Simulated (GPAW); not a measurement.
# I K ELNES/XANES of Ag3SI (Pm-3m) from DFT, part 2 of 2

Aim: the near-edge shape at the I K edge of Ag3SI (Pm-3m), and what the core hole does to it.

GPAW 26.7.0; X-ray absorption from dipole matrix elements to empty bands, plane-wave PAW LDA.

So far. Step 2 (Ground state of the crystal): The mesh shows a gap of 0.73 eV, so the hole is first treated in a charged cell, without the excited electron. Step 3 (Spectrum without a core hole, I atom 1): Main maxima below 26 eV (height): 6.2 eV (1.02) and 21.0 eV (1.24). A K edge sees empty p states on the absorber.

### 5. Spectrum with FCH, I atom 1

The holes are 6.9 Å apart. In GPAW the data set carries the hole's charge, so charge=0 means a charged cell and charge=-1 a neutral one. The excited electron is left out and a uniform background balances the charge. After the field has converged, empty bands are computed with the density fixed and the dipole matrix elements are summed.

Contents of xas.py:

```python
import numpy as np
from ase import Atoms
from ase.parallel import parprint, paropen
from gpaw import GPAW, PW, FermiDirac, Mixer, MixerDif, setup_paths
from gpaw.test import gen
setup_paths.insert(0, '.')
gen('I', name='fch1s', xcname='LDA', corehole=(1, 0, 1), write_xml=True)
from gpaw.mpi import world
world.barrier()

atoms = Atoms('I2Ag6S2',
    cell=[[4.89, 0, 4.89],
     [0, 4.89, 4.89],
     [-4.89, 0, 4.89]],
    scaled_positions=[[0, 0, 0],
     [0.5, 0, 0.5],
     [0.5, 0, 0],
     [0, 0, 0.5],
     [0, 0.5, 0],
     [0.5, 0.5, 0.5],
     [0, 0.5, 0.5],
     [0.5, 0.5, 0],
     [0.25, 0.5, 0.75],
     [0.75, 0.5, 0.25]],
    pbc=True)
atoms.calc = calc = GPAW(legacy_gpaw=True, mode=PW(430, force_complex_dtype=True), xc='LDA', setups={0: 'fch1s'},
    kpts={'size': (4, 4, 4), 'gamma': True}, occupations=FermiDirac(0.02),
    charge=0, mixer=Mixer(0.1, 5, 50), maxiter=150,
    convergence={'density': 0.0001, 'eigenstates': 1e-6}, txt='scf.txt')
energy = atoms.get_potential_energy() + calc.get_reference_energy()
ef = calc.get_fermi_level()
out = dict(energy=energy, fermi=ef, forces=atoms.get_forces().tolist())
parprint(f'all-electron energy {energy:.4f} eV, Fermi level {ef:.4f} eV')
ev = np.array([[calc.get_eigenvalues(k, s) for k in range(len(calc.get_ibz_k_points()))] for s in range(calc.get_number_of_spins())])
out['homo'], out['lumo'], out['counts'] = ev[ev < ef].max(), ev[ev > ef].min(), sorted(set((ev < ef).sum((0, 2)).tolist()))
out['filled'] = (ev[:, 0] < ef).sum(1).tolist()

from ase.units import Ha
from gpaw.xas import dipole_matrix_elements
nb = int(calc.get_number_of_electrons() / 2) + 142
top, nb = nb, nb + 8 + nb // 12
nscf = calc.fixed_density(kpts={'size': (4, 4, 4), 'gamma': True}, nbands=nb,
    convergence={'bands': top, 'eigenstates': 5e-3}, maxiter=60, txt='nscf.txt')
cell = atoms.cell.array
ops = [cell.T @ U.T @ np.linalg.inv(cell.T) for U in nscf.wfs.kd.symmetry.op_scc]
filled = [64]  # bands filled in the ground state, by spin
E = np.arange(-6, 34, 0.1)
fwhm = np.interp(E, [4, 25], [10.6, 10.6])
Y, X, zero, highest = 0, 0, 1e9, 1e9
for spin in range(nscf.get_number_of_spins()):
    wfs = nscf.wfs
    mine = wfs.bd.get_slice()  # this rank's bands
    A = dipole_matrix_elements(wfs.setups[0])
    eps = np.zeros((wfs.kd.nibzkpts, nb))
    d = np.zeros((3, A.shape[1], wfs.kd.nibzkpts, nb), complex)
    for kpt in wfs.kpt_u:
        if kpt.s == spin and 0 in kpt.P_ani:
            eps[kpt.k, mine] = kpt.eps_n * Ha
            d[:, :, kpt.k, mine] = (kpt.weight * wfs.nspins / 2) ** 0.5 * np.inner(A, kpt.P_ani[0])
    world.sum(eps)
    world.sum(d)
    T = np.einsum('amkn,bmkn->abkn', d, d.conj()).real
    T = sum(np.einsum('ai,ijkn,bj->abkn', R, T, R) for R in ops) / len(ops)
    empty = np.ones_like(eps, bool) & (np.arange(nb) >= filled[spin])
    zero, highest = min(zero, eps[empty].min()), min(highest, eps[:, top - 1].min())
    lines = [(eps, T, empty)] if spin == 0 else lines + [(eps, T, empty)]
for eps, T, empty in lines:
    f = np.einsum('aakn->akn', T).reshape(3, -1)
    x = eps.ravel() - zero
    w = np.interp(x, E, fwhm) / 2.35482
    g = np.exp(-0.5 * ((E[:, None] - x) / w) ** 2) / (w * (2 * np.pi) ** 0.5)
    Y = Y + (f * empty.ravel()) @ g.T
    X = X + (f * ~empty.ravel()) @ g.T
out.update(E=E.round(2).tolist(), xas=Y.tolist(), xes=X.tolist(), zero=zero, valid=highest - zero, nk=len(eps), nb=nb)
for i in range(0, len(E), 10):
    parprint(f'{E[i]:7.2f}', *(f'{v:10.3e}' for v in Y[:, i]))
import json
with paropen('out.json', 'w') as f:
    json.dump(out, f)
```

The run is started by

```sh
> OMP_NUM_THREADS=1 mpirun -n 4 gpaw python xas.py
```

Numbers of over 12 decimals in the logs are rounded to 6 here.

The program printed:

```text
Input parameters:
  convergence: {density: 0.0001,
                eigenstates: 1e-06}
  kpts: {gamma: True,
         size: (4, 4, 4)}
  maxiter: 150
  mixer: {backend: pulay,
          beta: 0.1,
          method: separate,
          nmaxold: 5,
          weight: 50}
  mode: {ecut: 430.0,
         force_complex_dtype: True,
         name: pw}
  occupations: {fixmagmom: False,
                name: fermi-dirac,
                width: 0.02}
  setups: {0: fch1s}

Initialize ...

[... PAW data sets ...]

Reference energy: -1241960.089926  # eV

Spin-paired calculation

[... convergence settings ...]
Symmetries present (total): 48
  [... symmetry matrices ...]

64 k-points: 4 x 4 x 4 Monkhorst-Pack grid + [1/8,1/8,1/8]
8 k-points in the irreducible part of the Brillouin zone
       k-points in crystal coordinates                weights
   0:     0.00000000    0.00000000    0.00000000          1/64
   1:     0.25000000    0.25000000    0.00000000          8/64
   2:     0.25000000    0.25000000    0.25000000          6/64
   3:     0.50000000    0.25000000    0.00000000         12/64
   4:     0.50000000    0.25000000    0.50000000          6/64
   5:     0.50000000    0.50000000    0.00000000          4/64
   6:     0.50000000    0.50000000    0.25000000         24/64
   7:     0.50000000    0.50000000    0.50000000          3/64

Wave functions: Plane wave expansion
  Cutoff energy: 430.000 eV
  Number of coefficients (min, max): 4693, 4766
  Pulay-stress correction: 0.000000 eV/Ang^3 (de/decut=0.000000)
  Using FFTW library
  Wavefunction extrapolation:
    Improved wavefunction reuse through dual PAW basis

Occupation numbers: Fermi-Dirac:
  width: 0.0200  # eV

Eigensolver
   Davidson(niter=2)

Densities:
  Coarse grid: 35*35*35 grid
  Fine grid: 70*70*70 grid
  Total Charge: 1.000000

Density mixing:
  Method: separate
  Backend: pulay
  Linear mixing parameter: 0.1
  old densities: 5
  Width of damping distribution: 1.1
  Damping of long wavelength oscillations: 50

[... Hamiltonian set-up ...]
Number of atoms: 10
Number of atomic orbitals: 88
Number of bands in calculation: 81
Number of valence electrons: 128
Bands to converge: occupied

... initialized

Initializing position-dependent things.

Density initialized from atomic densities
Creating initial wave functions:
  81 bands from LCAO basis set

         S     Ag    S

         Ag          Ag
             I

               Ag
       Ag          Ag

             I

Atomic positions and initial magnetic moments

Positions:
   0 I      0.000000    0.000000    0.000000    ( 0.0000,  0.0000,  0.0000)
   1 I      0.000000    0.000000    4.890000    ( 0.0000,  0.0000,  0.0000)
   2 Ag     2.445000    0.000000    2.445000    ( 0.0000,  0.0000,  0.0000)
   3 Ag    -2.445000    0.000000    2.445000    ( 0.0000,  0.0000,  0.0000)
   4 Ag     0.000000    2.445000    2.445000    ( 0.0000,  0.0000,  0.0000)
   5 Ag     0.000000    2.445000    7.335000    ( 0.0000,  0.0000,  0.0000)
   6 Ag    -2.445000    2.445000    4.890000    ( 0.0000,  0.0000,  0.0000)
   7 Ag     2.445000    2.445000    4.890000    ( 0.0000,  0.0000,  0.0000)
   8 S     -2.445000    2.445000    7.335000    ( 0.0000,  0.0000,  0.0000)
   9 S      2.445000    2.445000    7.335000    ( 0.0000,  0.0000,  0.0000)

Unit cell:
           periodic     x           y           z      points  spacing
  1. axis:    yes    4.890000    0.000000    4.890000    35     0.1613
  2. axis:    yes    0.000000    4.890000    4.890000    35     0.1397
  3. axis:    yes   -4.890000    0.000000    4.890000    35     0.1613

  Lengths:   6.915504   6.915504   6.915504
  Angles:   60.000000  90.000000  60.000000

Effective grid spacing dv^(1/3) = 0.1760

iter:   1   -54.058802
iter:   2   -52.796238   -1.67  -1.47
iter:   3   -51.354457   -1.59  -1.56
iter:   4   -51.371784   -3.44  -1.82
iter:   5   -51.330482c  -2.93  -1.84
iter:   6   -51.256589   -2.37  -2.30
iter:   7   -51.222707   -3.60  -2.42
iter:   8   -51.222503c  -5.23  -3.19
iter:   9   -51.222261c  -5.53  -3.23
iter:  10   -51.222236c  -5.82  -3.55
iter:  11   -51.222219c  -7.02c -3.76
iter:  12   -51.222224c  -6.91c -3.83
iter:  13   -51.222228c  -7.17c -4.05c

Converged after 13 iterations.

Dipole moment: (-0.000000, -0.000000, -0.000000) |e|*Ang

Energy contributions relative to reference atoms: (reference = -1241960.089926)

Kinetic:        -10.766498
Potential:      -11.447819
External:        +0.000000
XC:             -29.527668
Entropy (-ST):   -0.000000
Local:           +0.519758
SIC:             +0.000000
--------------------------
Free energy:    -51.222228
Extrapolated:   -51.222228

Showing only first 2 kpts
 Kpt  Band  Eigenvalues  Occupancy
  0    62      4.06448    2.00000
  0    63      4.06448    2.00000
  0    64      5.66608    0.00000
  0    65      7.02002    0.00000

  1    62      4.17928    2.00000
  1    63      4.52890    2.00000
  1    64      6.60690    0.00000
[...]
Fermi level: 5.34806

Gap: 0.672 eV
Transition (v -> c):
  (s=0, k=7, n=63, [0.50, 0.50, 0.50]) -> (s=0, k=0, n=64, [0.00, 0.00, 0.00])
Direct/indirect transitions are different
Direct gap: 0.957 eV
Transition at: (s=0, k=7, n=63, [0.50, 0.50, 0.50])

Forces in eV/Ang:
  0 I    -0.00000    0.00000    0.00000
  1 I     0.00000   -0.00000    0.00000
  2 Ag   -0.00000    0.00000   -0.00000
  3 Ag   -0.00000    0.00000   -0.00000
  4 Ag    0.00000   -0.00000   -0.00000
  5 Ag    0.00000   -0.00000    0.00000
  6 Ag   -0.00000   -0.00000    0.00000
  7 Ag    0.00000    0.00000    0.00000
  8 S     0.00000   -0.00000   -0.00000
  9 S    -0.00000    0.00000   -0.00000
Scalar-relativistic atomic LDA calculation for I (Iodine, Z=53)
Core hole in 1s state (1s occupation: 1.0)
750 radial gridpoints.
|------------------------------------------------|
|------------------------------------------------|
[... the atom generator's iteration count ...]

Energy contributions:
-------------------------
Kinetic:    +6122.337020
XC:          -158.436871
Potential: -11848.945590
-------------------------
Total:      -5885.045442

state      eigenvalue         ekin         rmax
-----------------------------------------------
1s^1.0 : -1235.479248  1558.881546        0.018
2s^2.0 :  -194.227676   332.768299        0.098
2p^6.0 :  -176.385834   315.932535        0.078
3s^2.0 :   -40.048578    97.717994        0.281
3p^6.0 :   -33.997316    91.257609        0.273
3d^10.0:   -24.456570    83.951423        0.226
4s^2.0 :    -7.509159    28.387027        0.665
4p^6.0 :    -5.547526    24.767986        0.694
4d^10.0:    -2.566635    18.548124        0.747
5s^2.0 :    -1.064829     5.303220        1.617
5p^5.0 :    -0.632163     3.671630        1.866
-----------------------------------------------
(units: Bohr and Hartree)

Generating PAW setup
Kinetic energy of the core from tauc = 6268.575214259689
Cutoffs:
rc(s)=2.200
rc(p)=2.200
rc(d)=2.200
rc(vbar)=1.980
rc(comp)=2.200
rc(nct)=2.200

Kinetic energy of the core states: 6093.372428
Charge: 1.0
Core electrons: 45.0
Valence electrons: 7.0
Pseudo-core charge: 1.386204
Shape function alpha=2.066
Pseudo-electron charge 9.516653
state    eigenvalue         norm
--------------------------------
5s(2) :    -1.064829     1.384043
*s    :    -0.064829
5p(5) :    -0.632163     1.072473
*p    :     0.367837
*d    :     0.000000
--------------------------------

Diagonalizing with gridspacing h=0.050

state   all-electron     PAW
-------------------------------
5s:      -1.064829    -1.065317
5p:      -0.632163    -0.632599
*d:                   -0.158254
*f:                   -0.020468
-------------------------------
all-electron energy -1242011.3122 eV, Fermi level 5.3481 eV
[...]
31.00  1.029e-08  1.029e-08  1.029e-08
  32.00  1.021e-08  1.021e-08  1.021e-08
  33.00  1.011e-08  1.011e-08  1.011e-08
```

Wall time 45 s (4 MPI ranks of Intel Xeon Platinum 8375C at 2.90GHz (Ice Lake), shared host); peak memory 0.42 GiB; 3 min of CPU time.

The I K spectrum, I atom 1, full core hole (charged cell) (energy from the lowest empty level; intensity scaled to a mean of 1 over the first 20 eV):

| E (eV) | intensity |
| --- | --- |
| -2.0 | 0.32 |
| -1.4 | 0.37 |
| -0.8 | 0.43 |
| -0.2 | 0.49 |
| 0.4 | 0.55 |
| 1.0 | 0.61 |
| 1.6 | 0.67 |
| 2.2 | 0.72 |
| 2.8 | 0.77 |
| 3.4 | 0.81 |
| 4.0 | 0.84 |
| 4.6 | 0.87 |
| 5.2 | 0.89 |
| 5.8 | 0.90 |
| 6.4 | 0.91 |
| 7.0 | 0.92 |
| 7.6 | 0.92 |
| 8.2 | 0.93 |
| 8.8 | 0.93 |
| 9.4 | 0.94 |
| 10.0 | 0.95 |
| 10.6 | 0.97 |
| 11.2 | 0.99 |
| 11.8 | 1.02 |
| 12.4 | 1.04 |
| 13.0 | 1.08 |
| 13.6 | 1.11 |
| 14.2 | 1.14 |
| 14.8 | 1.18 |
| 15.4 | 1.21 |
| 16.0 | 1.24 |
| 16.6 | 1.27 |
| 17.2 | 1.29 |
| 17.8 | 1.31 |
| 18.4 | 1.33 |
| 19.0 | 1.34 |
| 19.6 | 1.34 |
| 20.2 | 1.35 |
| 20.8 | 1.34 |
| 21.4 | 1.33 |
| 22.0 | 1.32 |
| 22.6 | 1.31 |
| 23.2 | 1.29 |
| 23.8 | 1.27 |
| 24.4 | 1.25 |
| 25.0 | 1.23 |
| 25.6 | 1.21 |
| 26.2 | 1.19 |
| 26.8 | 1.18 |
| 27.4 | 1.16 |
| 28.0 | 1.15 |
| 28.6 | 1.13 |
| 29.2 | 1.12 |
| 29.8 | 1.11 |
| 30.4 | 1.11 |
| 31.0 | 1.10 |
| 31.6 | 1.10 |

Main maxima below 27 eV (height): 20.0 eV (1.35). 

### 6. What the core hole does

Both curves are counted from their own zero, so only the shift of weight within the empty states shows.

```csv
E (eV),no hole,FCH
-2.0,0.36,0.32
-1.0,0.47,0.41
0.0,0.59,0.51
1.0,0.70,0.61
2.0,0.81,0.70
3.0,0.90,0.78
4.0,0.97,0.84
5.0,1.01,0.88
6.0,1.02,0.91
7.0,1.02,0.92
8.0,1.00,0.93
9.0,0.98,0.94
10.0,0.97,0.95
11.0,0.96,0.98
12.0,0.97,1.02
13.0,0.99,1.08
14.0,1.03,1.13
15.0,1.07,1.19
16.0,1.11,1.24
17.0,1.15,1.29
18.0,1.19,1.32
19.0,1.22,1.34
20.0,1.23,1.35
21.0,1.24,1.34
22.0,1.24,1.32
23.0,1.22,1.30
24.0,1.20,1.27
25.0,1.17,1.23
26.0,1.14,1.20
27.0,1.11,1.17
28.0,1.08,1.15
29.0,1.06,1.13
30.0,1.04,1.11
31.0,1.03,1.10
32.0,1.02,1.09
```

With each curve scaled to its own mean, the area from −2 to 6 eV with the hole is 5.4 against 6.1, and the centre of weight from −1 to 20 eV moves by +0.6 eV (first and strongest maxima below 20 eV: 6.2 eV (1.02) without the hole, no clear maximum with it): the weight at the onset falls, probably as the absorber's own filled states drop away from the neighbours' empty ones and mix less with them.

### 7. Outcome

| Property | Result |
| --- | --- |
| absorber and edge | I K, atom 1 of the ground-state input (counted from 1) |
| surroundings | 12 Ag at 3.46 Å (cuboctahedral, site symmetry m-3m) |
| highest intensity below 24 eV | 20.0 eV above the zero, height 1.35 |

The I K edge of atom 1, with 12 Ag at 3.46 Å (cuboctahedral, site symmetry m-3m), has its highest intensity of the first 24 eV at 20.0 eV above the zero, 1.3 times the mean level of the first 20 eV (Gaussian full width 10.6 eV). With each curve scaled to its own mean, the area from −2 to 6 eV with the hole is 5.4 against 6.1, and the centre of weight from −1 to 20 eV moves by +0.6 eV (first and strongest maxima below 20 eV: 6.2 eV (1.02) without the hole, no clear maximum with it): the weight at the onset falls, probably as the absorber's own filled states drop away from the neighbours' empty ones and mix less with them. The script folds with a Gaussian, whereas the core hole's own line is a Lorentzian, so the onset is too steep and the first peak too high. Lifetime broadening is put in by hand, and intensities beyond about 20 eV depend on it and on the partial waves. The structure is a published determination, not relaxed.

[Banner, clock and machine lines of the logs are left out without a mark of their own.]

[Logs are printed without paths, hosts, clocks, repeated set-up lines and the standing remarks that a program may print on its own settings, such as how far it seeks lower states.]

[Hosts, paths, dates, database ids (printed as entryN), source tags and the programs' standing remarks are cut or masked in the printed files.]

[Lists of maxima count a maximum above −3 eV only where it reaches 4 % of the highest in the window and stands out from its surroundings by 2 % of it (1.5 % where it reaches 55 %); shoulders and weaker maxima are passed over, and of the rest the first, up to two pre-edge ones and the few strongest are named.]
